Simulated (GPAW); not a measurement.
# A GW run on LiNbO3 (R3c) in GPAW, with inputs changed

What do changed inputs do to GW on LiNbO3 (R3c)?

Method: PBE and many-body steps on it, plane waves, in GPAW 26.7.0.

## Step 1: Set-up

Symmetry: R3c, No. 161, trigonal system. The conventional cell has a = 5.152 Å, b = 5.152 Å, c = 13.869 Å, α = 90.00°, β = 90.00°, γ = 120.00°. Nearest to Li lie 6 O at 2.07 to 2.24 Å. Nearest to Nb lie 6 O at 1.88 to 2.13 Å. Nearest to O lie 2 Nb at 1.88 to 2.13 Å and 2 Li at 2.07 to 2.24 Å. Farther neighbours and most contacts between anions are not listed.

Coordinates:

```
Li Nb O
1.0
     2.57580    1.48714    4.62300
    -2.57580    1.48714    4.62300
     0.00000   -2.97428    4.62300
Li Nb O
2 2 6
Cartesian
  0.0000 0.0000 3.9041
  0.0000 0.0000 10.8386
  0.0000 0.0000 0.0008
  0.0000 0.0000 6.9353
  -0.6338 -1.4403 5.5026
  1.5642 0.1713 5.5026
  -0.9305 1.2690 5.5026
  -1.6453 -0.2181 7.8141
  0.6338 1.5340 7.8141
  1.0116 -1.3159 7.8141
```

The cell and positions come from the Crystallography Open Database and are kept as given unless a step says otherwise.

## Step 2: Base

This step: GPAW 26.7.0; G0W0 on PBE, plane waves, PAW.

Now the one-shot GW correction: screening in the RPA, then the self-energy of the levels asked for.

run.py

```python
import json
import numpy as np
from gpaw.mpi import world
from gpaw.response.g0w0 import G0W0

gw = G0W0('full.gpw',
    filename='gw',
    kpts=[0, 9],
    bands=(30, 34),
    ecut=50,
    nbands=85,
    integrate_gamma='WS',
    ppa=True)
gw.calculate()
res = {mode: {k: v for k, v in r.items() if k != 'sigma_eskwn'}
       for mode, r in gw.all_results.items()}

if world.rank == 0:
    with open('result.json', 'w') as f:
        json.dump(res, f, default=lambda x: x.tolist())
```

On the command line:

```
$ mpirun -n 4 gpaw python run.py
```

Numbers of over 12 decimals in the logs are rounded to 6 here.

The log of the run:

```text
Using integrator: PointIntegrator
FrequencyGridDescriptor(from 0.000+0.000j to 0.000+27.211j eV, 2 points)
Nonperiodic BCs:  [False False False]
Using integrator: PointIntegrator
FrequencyGridDescriptor(from 0.000+0.000j to 0.000+27.211j eV, 2 points)
Nonperiodic BCs:  [False False False]
  ___  _ _ _
 |   || | | |
 | | || | | |
 |__ ||_____|
 |___|

BZ k-points: Symmetries present (total): 3

  [... matrices ...]
64 k-points: 4 x 4 x 4 Monkhorst-Pack grid + [1/8,1/8,1/8]
14 k-points in the irreducible part of the Brillouin zone
       k-points in crystal coordinates                weights
   0:     0.00000000    0.00000000    0.00000000          1/64
   1:     0.25000000    0.00000000   -0.25000000          6/64
   2:     0.25000000    0.00000000    0.00000000          6/64
   3:     0.25000000    0.25000000   -0.25000000          6/64
   4:     0.25000000    0.25000000    0.00000000          6/64
   5:     0.25000000    0.25000000    0.25000000          2/64
   6:     0.50000000    0.00000000    0.00000000          3/64
   7:     0.50000000    0.00000000    0.25000000          6/64
   8:     0.50000000    0.25000000   -0.25000000          6/64
   9:     0.50000000    0.25000000    0.00000000          6/64
          ...
  13:     0.50000000    0.50000000    0.50000000          1/64

Distributing spins, k-points and bands (1 x 2 x 4) over 4 processes
Number of blocks: 1

Quasi particle states:
k-points (IBZ indices): [0, 9]
Band range: (30, 34)
  [... matrices ...]
Computational parameters:
Plane wave cut-off: 50 eV
Number of bands: 85
Coulomb cutoff: None
Broadening: 0.1 eV

fxc modes: GW
Kernel: RPA
Using Godby-Needs plasmon-pole approximation:
  Fitting energy: i*E0, E0 = 1.000 Hartree
Summing all q:

Calculating screened Coulomb potential
No Coulomb truncation
FrequencyGridDescriptor(from 0.000+0.000j to 0.000+27.211j eV, 2 points)
Removing empty qpoint cache files...

Calculating chi0 body with:
    Ground state adapter containing:
    Number of spins: 1
    Number of kpoints: 64
    Number of irreducible kpoints: 14
    Number of completely occupied states: 32
    Number of partially occupied states: 32
    Occupied states memory: 16.0 M / cpu

    Linear response parametrization:
    q_c: [0.0, 0.0, 0.0]
    Number of frequency points: 2
    Planewave cutoff: 50.0
    Number of bands: 85
    Number of planewaves: 77
    Broadening (eta): 1e-06
    comm.size: 4
    kncomm.size: 4
    blockcomm.size: 1

    Memory estimate of potentially large arrays:
        chi0_wGG: 0.180939 M / cpu
Integrating chi0 body.

Symmetries of q_c:
    Direct symmetries (Uq -> q): 3
    Indirect symmetries (TUq -> q): 3
In total 6 allowed symmetries.

  [... matrices ...]
14 groups of equivalent kpoints. 78.125% reduction.

Integral kind: response function
Integrating chi0 head and wings.

Symmetries of q_c:
    Direct symmetries (Uq -> q): 3
    Indirect symmetries (TUq -> q): 3
In total 6 allowed symmetries.

  [... matrices ...]
14 groups of equivalent kpoints. 78.125% reduction.

Integral kind: response function wings

Calculating chi0 body with:
    Ground state adapter containing:
    Number of spins: 1
    Number of kpoints: 64
    Number of irreducible kpoints: 14
    Number of completely occupied states: 32
    Number of partially occupied states: 32
    Occupied states memory: 16.0 M / cpu

    Linear response parametrization:
[... the further q-points ...]

Results:
f:      Occupation numbers
eps:     KS-eigenvalues [eV]
vxc:     KS vxc [eV]
exx:     Exact exchange [eV]
sigma:   Self-energies [eV]
dsigma:  Self-energy derivatives
Z:       Renormalization factors
qp:      QP-energies [eV]

k-point 0 (0): (0.000, 0.000, 0.000)                GW
band       f     eps     vxc     exx   sigma  dsigma       Z      qp
                                                                   GW
  30   1.000   4.129 -20.693 -25.728   4.996  -0.292   0.774   4.099
  31   1.000   4.129 -20.693 -25.728   4.996  -0.292   0.774   4.099
  32   0.000   7.727 -19.729 -13.852  -3.401  -0.224   0.817   9.749
  33   0.000   7.727 -19.729 -13.852  -3.401  -0.224   0.817   9.749

k-point 1 (9): (0.500, 0.250, 0.000)                GW
band       f     eps     vxc     exx   sigma  dsigma       Z      qp
                                                                   GW
  30   1.000   3.828 -20.627 -25.637   4.938  -0.290   0.775   3.772
  31   1.000   4.020 -20.652 -25.765   5.032  -0.292   0.774   3.957
  32   0.000   7.723 -19.711 -13.786  -3.459  -0.223   0.818   9.739
  33   0.000   8.202 -20.057 -14.132  -3.422  -0.231   0.812  10.236
```

It took 2.1 min on 4 MPI ranks of Arm Neoverse V1, shared host; peak memory 2.4 GiB; 8.4 min of CPU time.

This step gave:

- G0W0 gap on the points computed: 5.641 eV
- least direct G0W0 gap on the computed points: 5.650 eV
- Z at the valence top: 0.7742
- Z at the conduction bottom: 0.8177
- starting gap on the mesh: 3.594 eV
- k of the valence top: 0, 0, 0
- k of the conduction bottom: 0.5, 0.25, 0

The gap on the mesh goes from 3.59 eV to 5.64 eV, a correction of +2.05 eV.

## Step 3: Fit frequency of the plasmon pole

run.py: that of step 2 with these lines changed.

```diff
@@ -12,3 +12,4 @@
     integrate_gamma='WS',
-    ppa=True)
+    ppa=True,
+    E0=10.0)
 gw.calculate()
```

On the command line:

```
$ mpirun -n 4 gpaw python run.py
```

The log of the run:

```text
Using integrator: PointIntegrator
FrequencyGridDescriptor(from 0.000+0.000j to 0.000+10.000j eV, 2 points)
Nonperiodic BCs:  [False False False]
Using integrator: PointIntegrator
FrequencyGridDescriptor(from 0.000+0.000j to 0.000+10.000j eV, 2 points)
Nonperiodic BCs:  [False False False]
  ___  _ _ _
 |   || | | |
 | | || | | |
 |__ ||_____|
 |___|

BZ k-points: Symmetries present (total): 3

  [... matrices ...]
64 k-points: 4 x 4 x 4 Monkhorst-Pack grid + [1/8,1/8,1/8]
14 k-points in the irreducible part of the Brillouin zone
       k-points in crystal coordinates                weights
   0:     0.00000000    0.00000000    0.00000000          1/64
   1:     0.25000000    0.00000000   -0.25000000          6/64
   2:     0.25000000    0.00000000    0.00000000          6/64
[...]
9:     0.50000000    0.25000000    0.00000000          6/64
          ...
  13:     0.50000000    0.50000000    0.50000000          1/64

Distributing spins, k-points and bands (1 x 2 x 4) over 4 processes
Number of blocks: 1

Quasi particle states:
k-points (IBZ indices): [0, 9]
Band range: (30, 34)
  [... matrices ...]
Computational parameters:
Plane wave cut-off: 50 eV
Number of bands: 85
Coulomb cutoff: None
Broadening: 0.1 eV

fxc modes: GW
Kernel: RPA
Using Godby-Needs plasmon-pole approximation:
  Fitting energy: i*E0, E0 = 0.367 Hartree
Summing all q:

Calculating screened Coulomb potential
No Coulomb truncation
FrequencyGridDescriptor(from 0.000+0.000j to 0.000+10.000j eV, 2 points)
Removing empty qpoint cache files...

Calculating chi0 body with:
    Ground state adapter containing:
    Number of spins: 1
    Number of kpoints: 64
    Number of irreducible kpoints: 14
    Number of completely occupied states: 32
    Number of partially occupied states: 32
[...]
Planewave cutoff: 50.0
    Number of bands: 85
    Number of planewaves: 77
    Broadening (eta): 1e-06
    comm.size: 4
    kncomm.size: 4
    blockcomm.size: 1

    Memory estimate of potentially large arrays:
        chi0_wGG: 0.180939 M / cpu
Integrating chi0 body.

Symmetries of q_c:
    Direct symmetries (Uq -> q): 3
    Indirect symmetries (TUq -> q): 3
In total 6 allowed symmetries.

  [... matrices ...]
14 groups of equivalent kpoints. 78.125% reduction.

Integral kind: response function
Integrating chi0 head and wings.

Symmetries of q_c:
    Direct symmetries (Uq -> q): 3
    Indirect symmetries (TUq -> q): 3
In total 6 allowed symmetries.

  [... matrices ...]
14 groups of equivalent kpoints. 78.125% reduction.

Integral kind: response function wings

Calculating chi0 body with:
    Ground state adapter containing:
    Number of spins: 1
    Number of kpoints: 64
    Number of irreducible kpoints: 14
    Number of completely occupied states: 32
    Number of partially occupied states: 32
    Occupied states memory: 16.0 M / cpu

    Linear response parametrization:
    q_c: [0.25, 0.0, -0.25]
[... the further q-points ...]

Results:
f:      Occupation numbers
eps:     KS-eigenvalues [eV]
vxc:     KS vxc [eV]
exx:     Exact exchange [eV]
sigma:   Self-energies [eV]
dsigma:  Self-energy derivatives
Z:       Renormalization factors
qp:      QP-energies [eV]

k-point 0 (0): (0.000, 0.000, 0.000)                GW
band       f     eps     vxc     exx   sigma  dsigma       Z      qp
                                                                   GW
  30   1.000   4.129 -20.693 -25.728   4.999  -0.341   0.746   4.102
  31   1.000   4.129 -20.693 -25.728   4.999  -0.341   0.746   4.102
  32   0.000   7.727 -19.729 -13.852  -3.423  -0.268   0.788   9.661
[...]
k-point 1 (9): (0.500, 0.250, 0.000)                GW
band       f     eps     vxc     exx   sigma  dsigma       Z      qp
                                                                   GW
[...]
32   0.000   7.723 -19.711 -13.786  -3.478  -0.267   0.789   9.654
  33   0.000   8.202 -20.057 -14.132  -3.456  -0.278   0.782  10.135
```

Wall time 2.1 min (4 MPI ranks); peak memory 2.4 GiB; 8.3 min of CPU time.

Numbers from this step:

| Item | Value |
| --- | --- |
| G0W0 gap on the points computed | 5.552 eV |
| least direct G0W0 gap on the computed points | 5.559 eV |
| Z at the valence top | 0.7455 |
| Z at the conduction bottom | 0.7894 |
| starting gap on the mesh | 3.594 eV |
| k of the valence top | 0, 0, 0 |
| k of the conduction bottom | 0.5, 0.25, 0 |

Against G0W0 in GPAW (4×4×4 mesh, 85 bands, screening to 50 eV, Godby-Needs plasmon pole), the gap moves by −0.089 eV.

## Step 4: Treatment of q = 0

run.py: that of step 3 with these lines changed.

```diff
@@ -11,5 +11,4 @@
     nbands=85,
-    integrate_gamma='WS',
-    ppa=True,
-    E0=10.0)
+    integrate_gamma='reciprocal',
+    ppa=True)
 gw.calculate()
```

On the command line:

```
$ mpirun -n 4 gpaw python run.py
```

The log of the run:

```text
Using integrator: PointIntegrator
FrequencyGridDescriptor(from 0.000+0.000j to 0.000+27.211j eV, 2 points)
Nonperiodic BCs:  [False False False]
Using integrator: PointIntegrator
FrequencyGridDescriptor(from 0.000+0.000j to 0.000+27.211j eV, 2 points)
Nonperiodic BCs:  [False False False]
  ___  _ _ _
 |   || | | |
 | | || | | |
 |__ ||_____|
 |___|

BZ k-points: Symmetries present (total): 3

  [... matrices ...]
64 k-points: 4 x 4 x 4 Monkhorst-Pack grid + [1/8,1/8,1/8]
14 k-points in the irreducible part of the Brillouin zone
[...]
GW
  30   1.000   4.129 -20.693 -25.728   4.929  -0.289   0.776   4.047
  31   1.000   4.129 -20.693 -25.728   4.929  -0.289   0.776   4.047
  32   0.000   7.727 -19.729 -13.852  -3.336  -0.222   0.819   9.807
[...]
k-point 1 (9): (0.500, 0.250, 0.000)                GW
band       f     eps     vxc     exx   sigma  dsigma       Z      qp
                                                                   GW
[...]
32   0.000   7.723 -19.711 -13.786  -3.394  -0.220   0.820   9.798
  33   0.000   8.202 -20.057 -14.132  -3.354  -0.229   0.814  10.296
```

Elapsed: 2.1 min, on 4 MPI ranks; peak memory 2.4 GiB.

Numbers from this step:

```yaml
g0w0_gap_on_the_points_computed: 5.751 eV
least_direct_g0w0_gap_on_the_computed_points: 5.760 eV
starting_gap_on_the_mesh: 3.594 eV
k_of_the_valence_top: 0, 0, 0
k_of_the_conduction_bottom: 0.5, 0.25, 0
```

Against G0W0 in GPAW (4×4×4 mesh, 85 bands, screening to 50 eV, Godby-Needs plasmon pole), the gap moves by +0.110 eV.

(Part 1 of 2 ends here.)

[Paths, hosts, dates, memory and timing lines, banners, echoed tables and standing remarks are left out of the program output.]

[Logs are printed without paths, hosts, clocks, repeated set-up lines and the standing remarks that a program may print on its own settings, such as how far it seeks lower states.]

[Runs of the session that timed out or met a known fault of the program may be left out.]

[Hosts, paths, dates, database ids (printed as entryN), source tags and the programs' standing remarks are cut or masked in the printed files.]
